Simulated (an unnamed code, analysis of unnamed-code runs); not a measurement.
# Charge state −1 of C_N in AlN (P6_3mc), part 2 of 2

Wanted: the geometry of C_N at charge −1 in AlN (P6_3mc), and the states that it brings. We take a cell of 96 host atoms with 1 N taken out and 1 C put in.

unnamed code; plane-wave PAW DFT, r2SCAN; relaxation and single points of a defect supercell at fixed charge in a uniform background.

So far: Starting point; Relaxation, r2SCAN.

### 3. Single point

Level of this step: plane-wave PAW DFT, r2SCAN; single point of a charged defect supercell on the structure relaxed with r2SCAN (unnamed code).

This run also reports how far each state near the gap is spread.

qm1.point/input.yaml reads:

```yaml
crystal:
  checkpoint: "../qm1.relax_smeared.run"
  host: checkpoint
total_charge: -1
basis:
  ecutwfc: 500
  xc_grid: 2
hamiltonian:
  xc: r2scan
kpoints:
  mp_grid: { grid: [1, 1, 1] }
scf:
  occupations: { method: fermi_dirac, width: 0.01 }
  max_iter: 100
output:
  forces: true
  eigenvalues: true
  charged_corrections:
    epsilon: [4.5, 4.5, 4.73]
    static_epsilon: [8.21, 8.21, 9.77]
    defect_position: [0.5, 0.666667, 0.4395]
  eigenstates: { localisation: true }
  populations: true
  band_densities: [{ bands: [v1, v1] }, { bands: [c1, c1] }]
  write_density: true
  write_potential: true
  volumetric_format: npy
checkpoint:
  read: "../qm1.relax_smeared.run"
  write: "../qm1.point.run"
  compress: false
  write_wavefunctions: false
  write_every: 100000
```

Launch:

```bash
$ dft run input.yaml --threads 4 --pin off --max-ram 7536MiB --backend cpu --events-out ev --progress --plain --runs-dir out
```

Numbers of over 12 decimals in the logs are rounded to 6 here.

Output:

```text
[...]
Warning: the atoms were moved onto the symmetric positions of the space group found under crystal.symmetry.tolerance 1.0e-5 (fractional; [...]
Warning: checkpoint.read: the run can stay near the saved state's solution: 86 site(s) moved relative to the saved geometry (max |Δs| = 6.387e-6 fractional); [...]
crystal.checkpoint: the structure is that of <dir>, a `relax` run, at its step 6: its result, under r2scan at a charge of -1 e; 96 atoms read, 0 with a starting moment; crystal.structure_sha256 for this input is
[...]
Crystal: 96 atoms, lattice volume = 998.726 Å³
Basis set: ecut = 500 eV, 25387 PW (Γ), exchange–correlation on 160×160×150 points (8 copies of the dense FFT grid, shifted against one another)
Bands: 288, of which v1, the nominal top of the filled ones, is band 192 counted from 1 (191 counted from 0)
Symmetry: 6 space group operations
[...]
k-points: 1
[...]
SCF iter   1: F=—  HF=-44420.726183 eV  |F-HF|=—  |Δ(HF+E_count)|=         —  Δρ=5.33e-7  dr2=2.25e-9  dr2_τ=1.03e-6  ethr=4.19e-8  ⟨swp⟩=15.0  Hψ=2670  notcnv=0
eigensolver tolerance schedule: the retry pair's looser diagonalisation over-reported the residual by 71470.27 of it (diagonalisation noise at 29.11 of the residual, at the tolerance the schedule requests for it); [...]
[...]
SCF iter   2: F=—  HF=-44420.726442 eV  |F-HF|=—  |Δ(HF+E_count)|=   2.59e-4  Δρ=3.25e-7  dr2=8.84e-10  dr2_τ=3.81e-11  ethr=1.00e-12  ⟨swp⟩=21.0  Hψ=2383  notcnv=0
SCF iter   3: F=-44420.726442 eV  HF=-44420.726442 eV  |F-HF|=2.91e-11  |Δ(HF+E_count)|=  4.22e-10  Δρ=1.32e-7  dr2=1.38e-10  dr2_τ=3.01e-11  ethr=1.00e-12  ⟨swp⟩=4.0  Hψ=1213  notcnv=0
SCF 1 converged in 3 iterations: F = -44420.726442 eV  dr2 = 1.38e-10
[...]
SCF converged after 3 iterations
Free energy (F): -44420.726442 eV
[...]
Internal energy: -44420.726442 eV  (E = F + TS)
E sigma→0 (E₀):  -44420.726442 eV
Fermi energy:    9.800079 eV
[...]
--- Forces (eV/Å), atoms counted from 1 ---
  atom   1  Al     0.00000000     0.00002650    -0.00042178
  atom   2  Al     0.00000000    -0.00000000    -0.00054295
  [... 27 atoms left out ...]
  atom  30  Al     0.00000000    -0.00081257    -0.00100197
  [... 2 atoms left out ...]
  atom  33  N      0.00000000     0.00025009    -0.00065897
  [... 11 atoms left out ...]
  atom  45  N     -0.00000000     0.00015484    -0.00047196
  [... 27 atoms left out ...]
  atom  73  Al     0.00000000    -0.00000000    -0.00231253
  [... 2 atoms left out ...]
  atom  76  Al    -0.00070370     0.00040628    -0.00100197
  atom  77  Al     0.00070370     0.00040628    -0.00100197
  [... 2 atoms left out ...]
  atom  80  N     -0.00021658    -0.00012504    -0.00065897
  [... 1 atom left out ...]
  atom  82  C     -0.00000000     0.00000000     0.00082558
  [... 2 atoms left out ...]
  atom  85  Al     0.00000000    -0.00000000    -0.00192629
  [... 6 atoms left out ...]
  atom  92  N     -0.00013409    -0.00007742    -0.00047196
  [... 4 atoms left out ...]
  max |Σ_I F_I| component: 6.38e-2 eV/Å
[...]
F Makov-Payne    = n/a  (the rows are of the electrons' constant alone; dft place-levels tells what screens the charge)
[...]
--- Band table (eV) ---
[...]
--- Löwdin populations: 96 sites ---
  site symbol       q [e]
     0     Al      1.8534
     1     Al      1.8519
  [... 27 atoms left out ...]
    29     Al      1.9140
  [... 2 atoms left out ...]
    32      N      6.0846
  [... 11 atoms left out ...]
    44      N      6.0895
  [... 27 atoms left out ...]
    72     Al      1.9168
  [... 2 atoms left out ...]
    75     Al      1.9140
    76     Al      1.9140
  [... 2 atoms left out ...]
    79      N      6.0846
  [... 1 atom left out ...]
    81      C      5.3367
  [... 2 atoms left out ...]
    84     Al      1.8459
  [... 6 atoms left out ...]
    91      N      6.0895
  [... 4 atoms left out ...]
  spilling = 0.008868 (of n_electrons = 384.000000)
--- Band densities, each state counted as filled ---
  window                                       electrons  max residual (eV)  cut levels
  bands: [v1, v1]                               2.000000            5.5e-10           0
  bands: [c1, c1]                               2.000000             2.2e-5           0
```

The job ended after 22 s (4 threads of Intel Xeon Platinum 8259CL at 2.50GHz (Skylake/Cascade Lake), shared host; peak memory 1.6 GiB).

States next to the filling edge at the first k-point, on the run's own zero (eigenstates.tsv). The participation number counts the atoms that a state is spread over, of 96; bands count from 0.

| spin | band | energy (eV) | occupation | participation | largest share on | share |
| --- | --- | --- | --- | --- | --- | --- |
| both | 186 | 6.612 | 2.00 | 55.8 | N79 | 0.03 |
| both | 187 | 6.612 | 2.00 | 55.8 | N33 | 0.03 |
| both | 188 | 6.813 | 2.00 | 56.4 | C82 | 0.03 |
| both | 189 | 7.668 | 2.00 | 4.4 | C82 | 0.45 |
| both | 190 | 7.668 | 2.00 | 4.4 | C82 | 0.45 |
| both | 191 | 7.748 | 2.00 | 4.8 | C82 | 0.43 |
| both | 192 | 11.852 | 0.00 | 94.0 | N23 | 0.01 |
| both | 193 | 12.598 | 0.00 | 90.0 | Al66 | 0.01 |
| both | 194 | 12.598 | 0.00 | 90.0 | Al64 | 0.01 |
| both | 195 | 12.896 | 0.00 | 83.9 | Al14 | 0.02 |
| both | 196 | 12.896 | 0.00 | 83.9 | Al14 | 0.02 |

Under r2SCAN at the zone centre alone, the highest filled state is spread over 5 of 96 atoms, and the lowest empty one, 4.10 eV above it, is spread over 94 of 96 atoms.

Valence electrons by atom (Löwdin), nearest atoms first, with the excess over far atoms of the same element, which can also hold differences between inequivalent host sites (the log counts sites from 0):

| atom | distance from the centre (Å) | electrons | excess |
| --- | --- | --- | --- |
| C82 | 0.03 | 5.337 | - |
| Al73 | 1.88 | 1.917 | 0.064 |
| Al77 | 1.89 | 1.914 | 0.061 |
| Al30 | 1.89 | 1.914 | 0.061 |
| Al76 | 1.90 | 1.914 | 0.061 |
| Al85 | 3.01 | 1.846 | -0.007 |
| N80 | 3.11 | 6.085 | -0.003 |
| N33 | 3.11 | 6.085 | -0.003 |

Smooth density of the highest filled band in the ac plane at fractional y = 0.667, through the centre, with atoms of Al and N and C within 0.45 Å of it.

Ten steps, logarithmic in the rise over the least value, from '_' (0.00 Å⁻³) to '@' (0.65 Å⁻³), each cell a mean:
```
______________________________..____________________________
______________________________..____________________________
______________________________..____________________________
____________________________________________________________
______________________________________..::::....____________
______________________________________..====--..____________
__________..________________________..::++++--..____________
__________________________________..--**++::..______________
____________________________......__::++++--________________
________________________::--====--::__::--::________________
______________________::--++******==::__..__________________
____________________..::==**%%@@##**--______________________
______________________..--++%%@@##==::______________________
________________________..==%%@@**::..______________________
______________________..==**@@@@%%++--..____________________
______________________::==**%%%%##++--..____________________
______________________..--==++++++--..______________________
________________________..............----::________________
______________________________..__..--**++::________________
__________..______________________..::==++==..______________
__________..__________________________::++==::..____________
______________________________________::----::..____________
________________________________________......______________
____________________________________________________________
```
Columns run along a (10.8 Å), rows up along c (10.0 Å). Atoms in or near the plane, at fractional coordinates: Al at (0.00, 0.25), Al at (0.17, 0.50), N at (0.17, 0.19), N at (0.00, 0.44), Al at (0.00, 0.75), Al at (0.17, 0.00), N at (0.17, 0.69), N at (0.00, 0.94), Al at (0.50, 0.25), Al at (0.67, 0.50), N at (0.67, 0.19), C at (0.50, 0.44), Al at (0.50, 0.74), Al at (0.67, 0.00) and more.

Smooth density of the lowest empty band in the ac plane at fractional y = 0.667, through the centre, with atoms of Al and N and C within 0.45 Å of it.

Values in units of 1e-2 Å⁻³, 13 rows by 16 columns, each cell a mean:
```
1.7 0.1 0.1 0.1 0.2 0.3 0.1 1.2 1.8 0.1 0.1 0.2 0.2 0.2 0.1 1.0
0.5 0.1 0.2 0.2 0.2 0.3 0.1 0.3 0.5 0.1 0.2 0.2 0.2 0.3 0.1 0.3
0.1 0.1 0.1 0.1 0.3 0.4 0.4 0.2 0.1 0.1 0.1 0.1 0.2 0.3 0.3 0.1
0.1 0.1 1.5 0.7 0.1 0.3 0.3 0.1 0.1 0.1 1.2 1.0 0.1 0.2 0.2 0.1
0.2 0.1 0.9 0.5 0.1 0.2 0.2 0.1 0.1 0.0 0.5 0.4 0.1 0.3 0.3 0.3
0.1 0.1 0.1 0.1 0.3 0.2 0.1 0.0 0.0 0.0 0.0 0.2 0.4 0.5 0.4 0.2
0.8 0.1 0.1 0.1 0.2 0.1 0.0 0.3 0.4 0.1 0.0 0.1 0.4 0.4 0.2 0.5
1.2 0.1 0.3 0.3 0.2 0.1 0.0 0.4 0.5 0.1 0.1 0.1 0.2 0.3 0.1 0.8
0.1 0.1 0.2 0.2 0.3 0.2 0.1 0.0 0.1 0.0 0.1 0.2 0.4 0.5 0.3 0.1
0.1 0.1 0.5 0.2 0.2 0.3 0.2 0.1 0.0 0.0 0.2 0.2 0.3 0.5 0.4 0.2
0.1 0.2 1.7 0.9 0.1 0.2 0.2 0.2 0.2 0.1 1.3 1.1 0.1 0.3 0.2 0.2
0.2 0.1 0.2 0.1 0.2 0.4 0.3 0.3 0.3 0.1 0.3 0.2 0.1 0.3 0.3 0.2
0.1 0.1 0.1 0.2 0.4 0.5 0.3 0.1 0.1 0.1 0.1 0.1 0.3 0.4 0.2 0.1
```
Columns run along a (10.8 Å), rows up along c (10.0 Å). Atoms in or near the plane, at fractional coordinates: Al at (0.00, 0.25), Al at (0.17, 0.50), N at (0.17, 0.19), N at (0.00, 0.44), Al at (0.00, 0.75), Al at (0.17, 0.00), N at (0.17, 0.69), N at (0.00, 0.94), Al at (0.50, 0.25), Al at (0.67, 0.50), N at (0.67, 0.19), C at (0.50, 0.44), Al at (0.50, 0.74), Al at (0.67, 0.00) and more.

Electrostatic potential energy in the ac plane at fractional y = 0.667, through the centre, with atoms of Al and N and C within 0.45 Å of it. With pseudopotentials it is smooth inside the atoms' cores, unlike the true potential.

Ten even steps from '_' (-44 eV) to '@' (12 eV), each cell a mean:
```
__==##**##%%**##@@@@@@@@@@##::..==##**##%%**##@@@@@@@@@@##..
__::%%##****##%%@@@@@@@@@@**____::####******%%@@@@@@@@@@**__
==##@@@@%%%%@@@@@@@@@@@@@@%%==--**@@@@%%%%%%@@@@@@@@@@@@%%++
##%%@@@@@@@@@@@@@@@@@@@@@@@@%%##%%@@@@@@@@@@@@@@@@@@@@@@%%##
****##@@@@@@@@@@@@@@@@@@%%##******%%@@@@@@@@@@@@@@@@@@%%##**
%%####%%%%##%%@@@@@@@@@@%%**##%%####%%##**%%@@@@@@@@@@%%**##
%%**##**..__==%%@@@@@@@@%%**##%%######::__--%%@@@@@@@@%%**##
**##%%**____::%%@@@@@@@@@@##******%%**..__::%%@@@@@@@@@@##**
%%@@@@%%++==##@@@@@@@@@@@@@@%%%%%%@@%%**==##@@@@@@@@@@@@@@%%
@@@@@@%%%%##%%@@@@@@@@@@@@@@@@@@@@@@%%%%##%%@@@@@@@@@@@@@@@@
@@@@%%##******##@@@@@@@@@@@@@@@@@@@@##**##**##@@@@@@@@@@@@@@
##%%%%**##%%##**%%@@@@@@@@@@%%##%%%%**%%%%##**%%@@@@@@@@@@%%
__--##**##%%**##%%@@@@@@@@##..__==######%%**##@@@@@@@@@@##..
__::%%##******%%@@@@@@@@@@**____--%%%%****##%%@@@@@@@@@@**__
==##@@@@%%%%%%@@@@@@@@@@@@@@**==##@@@@@@%%@@@@@@@@@@@@@@%%++
##%%@@@@@@@@@@@@@@@@@@@@@@@@%%##%%@@@@@@@@@@@@@@@@@@@@@@%%##
##**##@@@@@@@@@@@@@@@@@@%%######**%%@@@@@@@@@@@@@@@@@@%%##**
%%####%%####%%@@@@@@@@@@%%**%%%%####%%%%##@@@@@@@@@@@@%%**##
##**##**..__==%%@@@@@@@@%%**##%%**####::..==%%@@@@@@@@%%**##
**##%%**____::%%@@@@@@@@@@##****##%%**____::%%@@@@@@@@@@##**
%%@@@@%%++==##@@@@@@@@@@@@@@%%%%@@@@%%==--**@@@@@@@@@@@@@@%%
@@@@@@%%####%%@@@@@@@@@@@@@@@@@@@@@@%%%%##%%@@@@@@@@@@@@@@@@
@@@@%%##******##@@@@@@@@@@@@@@@@@@%%##******##@@@@@@@@@@@@@@
##%%%%**%%%%##**%%@@@@@@@@@@%%%%%%%%**%%%%##**%%@@@@@@@@@@%%
```
Columns run along a (10.8 Å; values clipped at the 3rd and 97th percentile), rows up along c (10.0 Å). Atoms in or near the plane, at fractional coordinates: Al at (0.00, 0.25), Al at (0.17, 0.50), N at (0.17, 0.19), N at (0.00, 0.44), Al at (0.00, 0.75), Al at (0.17, 0.00), N at (0.17, 0.69), N at (0.00, 0.94), Al at (0.50, 0.25), Al at (0.67, 0.50), N at (0.67, 0.19), C at (0.50, 0.44), Al at (0.50, 0.74), Al at (0.67, 0.00) and more.

From the caveats of place-levels on the r2SCAN run of this state at the zone centre alone, each cut to its opening words:

- charge −1: it parts from the run at its places by a charge that spreads by about 2.1 Å along one vector (1.7 Å or more is wide), by its potential at epsilon [4.5, 4.5, [...]
- charge −1: its only k-point is the zone centre, where a defect's energies can be off by tenths of an eV or more

### 4. Outcome

| Item | Value |
| --- | --- |
| charge | −1 |
| total moment | none, the run has no spin polarisation |
| energy gained in the first finished relaxation of this state as set up | 3.04 eV, from the randomly displaced start |
| largest displacement from the ideal sites | 0.07 Å |
| neighbours of C82 | Al 1.89, Al 1.89, Al 1.89, Al 1.91, Al 2.98, N 3.09, N 3.09, N 3.09, N 3.13, N 3.13, N 3.13, N 3.14, N 3.14, N 3.14 Å |
| move of C82 off its site | 0.03 Å |
| highest filled state at the first k-point | spread over 5 of 96 atoms |
| lowest empty state at the first k-point | 4.10 eV above it, spread over 94 of 96 atoms |

In words: At charge −1 the cell relaxes by 3.04 eV from its start (a figure that depends in part on that start) in its first finished relaxation; after the last one (r2SCAN) atoms stand up to 0.07 Å from the ideal sites; at the first k-point the highest filled state is spread over 5 of 96 atoms and the lowest empty one lies 4.10 eV above it. place-levels (r2SCAN) holds charge −1 at 0 μB, and puts (0/−1) at 1.23 eV above the valence top, with a gap of 4.88 eV. The energy fell by 3.045 eV from the randomly displaced start; against the sites as typed, Al85 ends farthest off, by 0.07 Å, once the mean shift is taken out. Against a neutral run at the same places, place-levels reads the difference in charge as wide (2.11 Å where it is widest against the cell, wide from 1.72 Å); the carrier so read can be that of either run. Keep in mind: sampling at the zone centre alone can move energies of charged and open-shell states by tenths of an eV or more in cells of this size; r2SCAN makes the gap too small and tends to spread out bound carriers.

[Logs are printed without paths, hosts, clocks, repeated set-up lines and the standing remarks that a program may print on its own settings, such as how far it seeks lower states.]

[Hosts, paths, dates, database ids (printed as entryN), source tags and the programs' standing remarks are cut or masked in the printed files.]

[A defect's name tells the site on which it was built; relaxed atoms can leave that site.]

[For some hosts the program warned that the k-mesh of the response run may be too coarse for force constants and the static dielectric constant; such warnings are not shown here.]
